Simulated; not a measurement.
# Mo_Si (+2) in a 72-atom cell of SiO2 (P3_121), part 2 of 2

Wanted: the geometry of Mo_Si at charge +2 in SiO2 (P3_121), and the states that it brings. We take a cell of 72 host atoms with 1 Si taken out and 1 Mo put in.

Plane-wave PAW DFT, r2SCAN; relaxation and single points of a defect supercell at fixed charge in a uniform background.

So far: Starting point; Geometry, r2SCAN.

## 3. Levels and charges at this geometry

Level of this step: plane-wave PAW DFT, r2SCAN; single point of a charged defect supercell on the structure relaxed with r2SCAN; PAW set soft_1.

Defect states can disperse in a cell of this size, so the energy is taken again at a 2×2×2 shifted mesh, on the relaxed structure. This run also reports how far each state near the gap is spread.

The sampling is now a 2×2×2 shifted mesh.

qp2.point/input.yaml reads:

```yaml
crystal:
  checkpoint: "../qp2.relax.run"
  host: checkpoint
total_charge: 2
basis:
  ecutwfc: 500
  xc_grid: 2
hamiltonian:
  xc: r2scan
  pseudopotentials: { kind: paw, paw: { folder: soft_1 } }
kpoints:
  mp_grid: { grid: [2, 2, 2], shift: [0.5, 0.5, 0.5] }
scf:
  occupations: { method: fermi_dirac, width: 0.01 }
  max_iter: 60
output:
  forces: true
  eigenvalues: true
  charged_corrections:
    epsilon: [2.49, 2.49, 2.52]
    static_epsilon: [4.64, 4.64, 4.86]
    defect_position: [0.265514, 0.265514, 0.5]
  eigenstates: { localisation: true }
  populations: true
checkpoint:
  read: "../qp2.relax.run"
  write: "../qp2.point.run"
  compress: false
  write_wavefunctions: false
  write_every: 100000
```

Command:

```bash
$ dft run input.yaml --threads 4 --pin off --max-ram 15073MiB --backend cpu --events-out ev --progress --plain --runs-dir out
```

Numbers of over 12 decimals in the logs are rounded to 6 here.

Output:

```text
[...]
crystal.checkpoint: the structure is that of <dir>, a `relax` run, at its step 6: its result, under r2scan at a charge of 2 e; 72 atoms read, 0 with a starting moment; crystal.structure_sha256 for this input is
[...]
Crystal: 72 atoms, lattice volume = 908.797 Å³
Basis set: ecut = 500 eV, 23025 PW (Γ), exchange–correlation on 144×144×160 points (8 copies of the dense FFT grid, shifted against one another)
Bands: 268, of which v1, the nominal top of the filled ones, is band 196 counted from 1 (195 counted from 0)
Symmetry: 1 space group operations
[...]
k-points: 4 of 8 (time reversal used)
[...]
Stability of the state it starts from, as read at its close in the unpolarized treatment: not read negative (Ritz values of 1 − χ₀K, real part plus size of imaginary part, from 0.95 to 1.1, by its mixing steps under no symmetry)
[...]
SCF iter   5: F=-47055.980945 eV  HF=-47055.980945 eV  |F-HF|=2.86e-9  |Δ(HF+E_count)|=  8.59e-10  Δρ=1.51e-6  dr2=2.15e-8  dr2_τ=2.04e-9  ethr=2.55e-11  ⟨swp⟩=8.2  Hψ=4368  notcnv=0
SCF 1 converged in 5 iterations: F = -47055.980945 eV  dr2 = 2.15e-8
[...]
SCF converged after 5 iterations
Free energy (F): -47055.980945 eV
[...]
Internal energy: -47055.980945 eV  (E = F + TS)
E sigma→0 (E₀):  -47055.980945 eV
Fermi energy:    3.603109 eV
[...]
--- Forces (eV/Å), atoms counted from 1 ---
  atom   1  Si    -0.00108278    -0.00094941     0.00198623
  atom   2  Si     0.01086564     0.00650713    -0.00730953
  [... 1 atom left out ...]
  atom   4  O     -0.00337180    -0.00580353    -0.00703425
  [... 4 atoms left out ...]
  atom   9  O      0.00566688     0.00151545    -0.00890971
  atom  10  Mo    -0.00312387    -0.00204024    -0.00097066
  [... 1 atom left out ...]
  atom  12  Si    -0.00003777     0.01488347     0.00772001
  [... 1 atom left out ...]
  atom  14  O     -0.00143291     0.00530220     0.00889651
  [... 1 atom left out ...]
  atom  16  O     -0.00307425    -0.00711768     0.00654207
  [... 13 atoms left out ...]
  atom  30  Si     0.00979965     0.00943527     0.00059088
  [... 7 atoms left out ...]
  atom  38  Si     0.00488686     0.01154118    -0.00323490
  [... 6 atoms left out ...]
  atom  45  O     -0.00143116    -0.00065965     0.00297323
  [... 27 atoms left out ...]
  max |Σ_I F_I| component: 8.19e-4 eV/Å
[...]
F Makov-Payne    = n/a  (the rows are of the electrons' constant alone; dft place-levels tells what screens the charge)
[...]
--- Band table (eV) ---
[...]
[... further k-points left out ...]
--- Löwdin populations: 72 sites ---
  site symbol       q [e]
     0     Si      2.1864
     1     Si      2.1955
  [... 1 atom left out ...]
     3      O      6.5301
  [... 4 atoms left out ...]
     8      O      6.5230
     9     Mo     12.0602
  [... 1 atom left out ...]
    11     Si      2.1955
  [... 1 atom left out ...]
    13      O      6.5230
  [... 1 atom left out ...]
    15      O      6.5300
  [... 13 atoms left out ...]
    29     Si      2.1969
  [... 7 atoms left out ...]
    37     Si      2.1969
  [... 6 atoms left out ...]
    44      O      6.7787
  [... 27 atoms left out ...]
  spilling = 0.013065 (of n_electrons = 392.000000)
```

It took 68 s on 4 threads of Intel Xeon 6975P-C (Granite Rapids), shared host; peak memory 5.6 GiB.

Reading the cycles: dr2 is the Hartree energy of the density residual (eV), the measure of convergence; HF is the Harris–Foulkes estimate of the energy, which meets the free energy F at convergence.

Under r2SCAN at a 2×2×2 shifted mesh the largest force component on this structure is 0.01 eV/Å.

States next to the filling edge at the first k-point, on the run's own zero (eigenstates.tsv). The participation number counts the atoms that a state is spread over, of 72; bands count from 0.

```csv
spin,band,energy (eV),occupation,participation,largest share on,share
both,190,2.187,2.00,31.7,O68,0.07
both,191,2.233,2.00,24.9,O25,0.09
both,192,2.291,2.00,25.6,O41,0.09
both,193,2.309,2.00,25.9,O18,0.09
both,194,2.331,2.00,26.9,O63,0.09
both,195,2.377,2.00,17.7,O67,0.13
both,196,4.827,0.00,2.9,Mo10,0.56
both,197,4.862,0.00,2.9,Mo10,0.56
both,198,6.543,0.00,3.0,Mo10,0.55
both,199,6.765,0.00,3.0,Mo10,0.55
both,200,6.987,0.00,3.0,Mo10,0.54
```

Under r2SCAN at the first k-point of a 2×2×2 shifted mesh, the highest filled state is spread over 18 of 72 atoms, and the lowest empty one, 2.45 eV above it, is spread over 3 of 72 atoms.

Löwdin populations of the atoms near the centre, and their excess over far atoms of the same element, which can also hold differences between inequivalent host sites (the log counts sites from 0):

```csv
atom,distance from the centre (Å),electrons,excess
Mo10,0.08,12.060,-
O4,1.72,6.530,-0.251
O16,1.72,6.530,-0.251
O9,1.80,6.523,-0.258
O14,1.80,6.523,-0.258
Si2,3.26,2.195,0.008
Si12,3.26,2.196,0.008
Si38,3.31,2.197,0.009
```

## 4. Results

```json
{
 "charge": "+2",
 "total moment": "none, the run has no spin polarisation",
 "energy gained in the first finished relaxation of this state as set up": "7.07 eV, from the randomly displaced start",
 "largest displacement from the ideal sites": "0.26 Å",
 "neighbours of Mo10": "O 1.76, O 1.76, O 1.76, O 1.76, Si 3.29, Si 3.29, Si 3.29, Si 3.29 Å",
 "move of Mo10 off its site": "0.07 Å",
 "highest filled state at the first k-point": "spread over 18 of 72 atoms",
 "lowest empty state at the first k-point": "2.45 eV above it, spread over 3 of 72 atoms"
}
```

In words: At charge +2 the cell relaxes by 7.07 eV from its start (a figure that depends in part on that start) in its first finished relaxation; after the last one (r2SCAN) atoms stand up to 0.26 Å from the ideal sites; at the first k-point the highest filled state is spread over 18 of 72 atoms and the lowest empty one lies 2.45 eV above it. The energy fell by 7.068 eV from the randomly displaced start; against the sites as typed, Si38 ends farthest off, by 0.26 Å, once the mean shift is taken out. Keep in mind: r2SCAN makes the gap too small and tends to spread out bound carriers.

[Logs are printed without paths, hosts, clocks, repeated set-up lines and the standing remarks that a program may print on its own settings, such as how far it seeks lower states.]

[Hosts, paths, dates, database ids (printed as entryN), source tags and the programs' standing remarks are cut or masked in the printed files.]

[A defect's name tells the site on which it was built; relaxed atoms can leave that site.]

[For some hosts the program warned that the k-mesh of the response run may be too coarse for force constants and the static dielectric constant; such warnings are not shown here.]
